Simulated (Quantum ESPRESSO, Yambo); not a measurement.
# Excitons of PbSe (Clausthalite): kernels and approximations, part 4 of 4

Aim: the absorption spectrum of PbSe (Clausthalite) with electron-hole interaction, and what each part of the kernel does.

Quantum ESPRESSO 7.5 and Yambo 5.3.0; PBE and many-body steps on it, plane waves. Known limits of the many-body steps: not at the basis limit; model gap, bands may invert with spin-orbit coupling; mesh may overstate the screening; no spin-orbit coupling; coarse k mesh; bindings not settled in the k mesh.

So far. Step 16 (Triplet (no exchange term)): The lowest triplet lies at 0.282 eV; without spin-orbit coupling triplets are dark, so no spectrum is read. Step 17 (Empty states on the mesh, 10×10×10 mesh, 36 bands): On this mesh the gap is 0.298 eV.

### Step 18. Conversion and set-up

This step: Yambo 5.3.0; conversion and set-up on PBE, plane waves, norm-conserving pseudopotentials.

On the command line:

```
> (cd o/x.save; p2y > p2y.log; mv SAVE ../..); yambo > setup.log
```

Output:

```text
 Yambo, version 5.3.0

 [02] CORE Variables Setup
 =========================

  [02.01] Unit cells
  ==================

  Cell kind             :  FCC
  Atoms in the cell     :  Pb  Se
  number of Pb atoms    :  1
  number of Se atoms    :  1

  List of atomic masses
  Mass of Pb    :  207.2000
  Mass of Se    :  78.97100

  List of atomic coordinates    : [cc]
  Pb1       :  0.000000  0.000000  0.000000  order 1
  Se1       :  5.783790  5.783790  5.783790  order 2

  Alat factors          :  5.783790  5.783790  5.783790 [a.u.]
  Direct lattice volume :  386.9614 [a.u.]
[...]
Q [ 1]         [rlu]:  0.000000  0.000000  0.000000
 Q [ 2]         [rlu]: -0.12910E-17 -0.12910E-17  0.10000
 Q [ 3]         [rlu]:  0.90897E-17 -0.18666E-16  0.20000
[...]
Q [ 8]         [rlu]:  0.45448E-17  0.10000      0.20000
 Q [ 9]         [rlu]:  0.22967E-16  0.10000      0.30000
 Q [10]         [rlu]: -0.44246E-17  0.10000      0.40000
     [... 35 further rows ...]
 Q [46]         [rlu]:  0.200000  0.400000 -0.300000
 Q [47]         [rlu]:  0.200000 -0.500000 -0.300000

  [03.01] X indexes
  =================

   [03.01.01] Sigma indexes
   ========================

 [06] Game Over & Game summary
```

### Step 19. k mesh (10×10×10)

This step: Bethe-Salpeter equation on PBE with a scissors shift, plane waves, norm-conserving pseudopotentials.

Contents of bse12.in:

```
optics
bss
bse
em1s
dipoles
rim_cut
RandQpts= 1000000
RandGvec= 1 RL
Chimod= "HARTREE"
BSKmod= "SEX"
BSEmod= "resonant"
BSSmod= "d"
BSENGexx= 20 Ry
BSENGBlk= 4 Ry
% BSEQptR
 1 | 1 |
%
% BSEBands
 21 | 24 |
%
% BEnRange
 0 | 3 | eV
%
% BDmRange
 0.1 | 0.1 | eV
%
BEnSteps= 61
% BLongDir
 1 | 0 | 0 |
%
% BndsRnXs
 14 | 36 |
%
NGsBlkXs= 4 Ry
% LongDrXs
 1 | 1 | 1 |
%
% KfnQP_E
 0.024 | 1.0 | 1.0 |
%
WRbsWF
FFTGvecs= 47 Ry
```

On the command line:

```
> OMP_NUM_THREADS=1 mpirun -n 4 yambo -F bse12.in -J bse12 -C bse12 > bse12.log
```

Output:

```text
 Yambo, version 5.3.0

 [02] CORE Variables Setup
 =========================

  [... cell, symmetries and grids as in the set-up ...]

  [02.05] Energies & Occupations
  ==============================

  [X] === General ===
  [X] Electronic Temperature                        :  0.000000  0.000000 [eV K]
  [X] Bosonic    Temperature                        :  0.000000  0.000000 [eV K]
  [X] Finite Temperature mode                       : no
  [X] El. density                                   :  0.80221E+24 [cm-3]
[...]
[08.01.04] Independent Particles properties @q1
   ===============================================

   ==========================================================

   [BSE] Exchange components :   609
   [BSE] Correlation components :    65   385

    [08.01.05.01] Screened interaction header I/O
    =============================================

    [08.01.05.02] Main kernel loop
    ==============================

    [08.01.05.03] Wave-Function Phases
    ==================================

    [BSE] WF phases found       :  52.21631 [o/o]

   [08.01.06] BSE solver(s) @q1
   ============================

   [08.01.07] Diago Solver @q1
   ===========================

 [11] Game Over & Game summary
```

This step gave:

| Item | Value |
| --- | --- |
| transitions in the window | 3000 |
| direct gap of the transition levels | 0.3215 eV |
| lowest state | 0.2863 eV |
| first strong exciton (over a fiftieth of the strongest listed) | 0.2865 eV |
| binding of the lowest state below the direct gap | 0.03525 eV |
| Coulomb term of one mesh cell | 0.04599 eV |

The binding is 0.77 times the screened Coulomb term of one mesh cell (0.05 eV), so it is not shown settled.

The lowest state lies at 0.286 eV, 0.035 eV under the direct gap.

The window of bands is narrower than in the first exciton run, so this row is not like for like with it.

The program warns that the window of bands cuts a degenerate level, which breaks the symmetry of states and spectrum.

### Step 20. Triplet (no exchange term)

bse13.in, as its differences from bse12.in of step 19:

```diff
@@ -12,3 +12,3 @@
 BSSmod= "d"
-BSENGexx= 20 Ry
+BSENGexx= 1 RL
 BSENGBlk= 4 Ry
```

On the command line:

```
> OMP_NUM_THREADS=1 mpirun -n 4 yambo -F bse13.in -J bse13,bse12_W -C bse13 > bse13.log
```

Output:

```text
 Yambo, version 5.3.0

 [02] CORE Variables Setup
 =========================

  [... cell, symmetries and grids as in the set-up ...]

  [02.05] Energies & Occupations
  ==============================

  [X] === General ===
  [X] Electronic Temperature                        :  0.000000  0.000000 [eV K]
  [X] Bosonic    Temperature                        :  0.000000  0.000000 [eV K]
  [X] Finite Temperature mode                       : no
  [X] El. density                                   :  0.80221E+24 [cm-3]
[...]
[06] Dipoles
 ============

  [06.01] Setup: observables and procedures
  =========================================

  [WARNING] [r,Vnl^pseudo] included in position and velocity dipoles.

  [WARNING] In case H contains other non local terms, these are neglected

 [07] Static Dielectric Matrix
 =============================

    [08.01.05.02] Main kernel loop
    ==============================

    [08.01.05.03] Wave-Function Phases
    ==================================

    [BSE] WF phases found       :  52.21631 [o/o]

   [08.01.06] BSE solver(s) @q1
   ============================

   [08.01.07] Diago Solver @q1
   ===========================

 [11] Game Over & Game summary
```

The lowest triplet lies at 0.284 eV; without spin-orbit coupling triplets are dark, so no spectrum is read.

The program warns that the window of bands cuts a degenerate level, which breaks the symmetry of states and spectrum.

### Step 21. Spectrum in a wider window

Contents of bse14.in:

```
optics
bss
bse
em1s
dipoles
rim_cut
RandQpts= 1000000
RandGvec= 1 RL
Chimod= "HARTREE"
BSKmod= "SEX"
BSEmod= "resonant"
BSSmod= "h"
BSENGexx= 20 Ry
BSENGBlk= 4 Ry
% BSEQptR
 1 | 1 |
%
% BSEBands
 21 | 29 |
%
% BEnRange
 0 | 5 | eV
%
% BDmRange
 0.1 | 0.1 | eV
%
BEnSteps= 101
% BLongDir
 1 | 0 | 0 |
%
% BndsRnXs
 14 | 36 |
%
NGsBlkXs= 4 Ry
% LongDrXs
 1 | 1 | 1 |
%
% KfnQP_E
 0.024 | 1.0 | 1.0 |
%
BSHayTrs= -0.02
FFTGvecs= 47 Ry
```

On the command line:

```
> OMP_NUM_THREADS=1 mpirun -n 4 yambo -F bse14.in -J bse14,bse12_W -C bse14 > bse14.log
```

Output:

```text
 Yambo, version 5.3.0

 [02] CORE Variables Setup
 =========================

  [... cell, symmetries and grids as in the set-up ...]

  [02.05] Energies & Occupations
  ==============================

  [X] === General ===
  [X] Electronic Temperature                        :  0.000000  0.000000 [eV K]
  [X] Bosonic    Temperature                        :  0.000000  0.000000 [eV K]
  [X] Finite Temperature mode                       : no
  [X] El. density                                   :  0.80221E+24 [cm-3]
[...]
============================

   [08.01.07] Haydock Solver in the optics basis @q1 using the hermitian scheme
   ============================================================================

   Accuracy (requested)      : -0.020000 [o/o]

   [WARNING] [EPS_extend] Possible inaccuracy in the EPS prolungation

   [WARNING] [EPS_extend] Possible inaccuracy in the EPS prolungation

   [WARNING] [EPS_extend] Possible inaccuracy in the EPS prolungation

[...]
[WARNING] [EPS_extend] Possible inaccuracy in the EPS prolungation

   [WARNING] [EPS_extend] Possible inaccuracy in the EPS prolungation
   Iterations                :  106

 [11] Game Over & Game summary
```

This step gave:

| Item | Value |
| --- | --- |
| transitions in the window | 18000 |
| direct gap of the transition levels | 0.3215 eV |

### Step 22. The runs together

```
                       run      mesh  transitions  broadening (eV)  direct gap (eV)  lowest state (eV)  binding (eV)  mesh cell's term (eV)  tallest peak (eV)  height
                  excitons     4×4×4          768              0.1            0.322              0.321         0.000                  0.032               0.30     141
triplet (no exchange term)     4×4×4          768              0.1            0.322              0.294         0.027                  0.032                  -       -
            k mesh (6×6×6)     6×6×6         2592              0.1            0.322              0.293         0.028                  0.049               2.40    70.2
triplet (no exchange term)     6×6×6         2592              0.1            0.322              0.285         0.037                  0.049                  -       -
            k mesh (8×8×8)     8×8×8         3072              0.1            0.322              0.286         0.036                  0.051               2.45    84.5
triplet (no exchange term)     8×8×8         3072              0.1            0.322              0.282         0.039                  0.051                  -       -
         k mesh (10×10×10)  10×10×10         3000              0.1            0.322              0.286         0.035                  0.046               2.25    59.1
triplet (no exchange term)  10×10×10         3000              0.1            0.322              0.284         0.037                  0.046                  -       -
spectrum in a wider window  10×10×10        18000              0.1            0.322                  -             -                      -               2.25    83.7
```

### Step 23. What came out

| Quantity | Value |
| --- | --- |
| excitons | lowest state 0.321 eV (not settled in the k mesh) |
| triplet (no exchange term) | lowest state 0.294 eV (not settled in the k mesh) |
| k mesh (6×6×6) | lowest state 0.293 eV (not settled in the k mesh) |
| triplet (no exchange term) | lowest state 0.285 eV (not settled in the k mesh) |
| k mesh (8×8×8) | lowest state 0.286 eV (not settled in the k mesh) |
| triplet (no exchange term) | lowest state 0.282 eV (not settled in the k mesh) |
| k mesh (10×10×10) | lowest state 0.286 eV (not settled in the k mesh) |
| triplet (no exchange term) | lowest state 0.284 eV (not settled in the k mesh) |
| spectrum in a wider window | tallest peak 2.2 eV |

**Reading.** On the 4×4×4 mesh the lowest exciton lies at 0.321 eV, 0.000 eV below the direct gap; one cell of the mesh carries a screened Coulomb term of 0.03 eV, so this binding is not shown settled. Triplet (no exchange term), against «excitons (4×4×4)»: the lowest state moves by −0.027 eV (keys changed: BSENGexx). Triplets are dark. k mesh (6×6×6), against «excitons (4×4×4)»: the lowest state moves by −0.028 eV. Triplet (no exchange term), against «k mesh (6×6×6)»: the lowest state moves by −0.008 eV (keys changed: BSENGexx). Triplets are dark. k mesh (8×8×8), against «k mesh (6×6×6)»: the lowest state moves by −0.008 eV (keys changed: BSEBands, the mesh and the band window). Triplet (no exchange term), against «k mesh (8×8×8)»: the lowest state stays within 0.01 eV (keys changed: BSENGexx). Triplets are dark. k mesh (10×10×10), against «k mesh (8×8×8)»: the lowest state stays within 0.01 eV (keys changed: BSEBands, the mesh and the band window). Triplet (no exchange term), against «k mesh (10×10×10)»: the lowest state stays within 0.01 eV (keys changed: BSENGexx). Triplets are dark. Spectrum in a wider window, against «k mesh (10×10×10)»: the tallest peak stays (keys changed: BSEBands, BSSmod, BEnSteps, BSHayTrs, BEnRange and the band window). A rigid shift treats all transitions alike. In the G0W0 table the openings from the upper filled bands to the empty bands at the same k run from +0.02 to +0.60 eV (median +0.49), where the shift is +0.02 eV, so peaks stand off by such differences. Lines within a few meV of each other can be one level split by numerical noise, or distinct levels. Screening is static and electronic alone, and only transitions inside the band window count. Where an edge is built on 6p states of lead, bismuth or thallium, scalar-relativistic gaps usually stand too wide, by a few tenths to over one eV. The RPA ε∞ on this mesh reaches over 25; with a narrow direct gap a coarse mesh can overstate it, and the correction is then too small. The many-body steps are scalar-relativistic: spin-orbit coupling is not in them.

[Paths, hosts, dates, memory and timing lines, banners, echoed tables and standing remarks are left out of the program output.]

[Logs are printed without paths, hosts, clocks, repeated set-up lines and the standing remarks that a program may print on its own settings, such as how far it seeks lower states.]

[Runs of the session that timed out or met a known fault of the program may be left out.]

[Hosts, paths, dates, database ids (printed as entryN), source tags and the programs' standing remarks are cut or masked in the printed files.]
